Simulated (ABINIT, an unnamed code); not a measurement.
CaF2 (Fluorite), treated twice.

```
Ca F
1.0
     0.00000    2.73100    2.73100
     2.73100    0.00000    2.73100
     2.73100    2.73100    0.00000
Ca F
1 2
Direct
  0.00000 0.00000 0.00000
  0.25000 0.25000 0.25000
  0.75000 0.75000 0.75000
```

The cell and positions come from the Crystallography Open Database and are kept as given unless a step says otherwise.

The first (ABINIT, G0W0 on LDA, norm-conserving files, 4×4×4 mesh, 38 bands, screening to 114.3 eV, Godby-Needs plasmon pole) moved the gap on the mesh from 6.95 eV to 10.73 eV.

Question: What gap does the second give (unnamed code, G0W0 on LDA, PAW, 4×4×4 mesh, 38 bands, screening to 114.29 eV, contour deformation)?

10.43 eV, that is −0.31 eV from the first. The starting gaps already differ by −0.02 eV, and the corrections by −0.29 eV.

In the G0W0 run levels were corrected at 2 k points alone, so a gap called «on the mesh» is the least over those, and an edge elsewhere would be missed.

The 4×4×4 mesh is coarse for this cell (its supercell is 15 Å along the shortest edge). The RPA ε∞ on it, from the LDA start, is 2.23; such meshes misread the long-range screening, most where the gap is narrow.

Measured cost of this study's runs, whether or not they are used above (LDA, CaF2, 3 atoms), all on 1 thread of Arm Neoverse V2, shared host:

| program | run | k-mesh | cutoff | bands | empty bands | screening cutoff | frequencies | wall time |
| --- | --- | --- | --- | --- | --- | --- | --- | --- |
| unnamed code | G0W0 | 4×4×4 | 420 eV | – | 26 | 114.3 eV | contour deformation | 2.5 s |

Each time is that of one step. Some steps read the files of earlier runs, which need not all be listed here.

[Paths, hosts, dates, memory and timing lines, banners, echoed tables and standing remarks are left out of the program output.]

[Logs are printed without paths, hosts, clocks, repeated set-up lines and the standing remarks that a program may print on its own settings, such as how far it seeks lower states.]

[Runs of the session that timed out or met a known fault of the program may be left out.]

[Hosts, paths, dates, database ids (printed as entryN), source tags and the programs' standing remarks are cut or masked in the printed files.]

[G0W0 gaps are taken among the corrected bands and points alone; a level outside them can change the order at an edge.]

[Where the unnamed code stands beside ABINIT at settings called matched, ABINIT's density can come from a denser mesh and the files from another edition; pairs whose starting gaps differed by over 0.03 eV were left out, so agreement reads better than it is.]
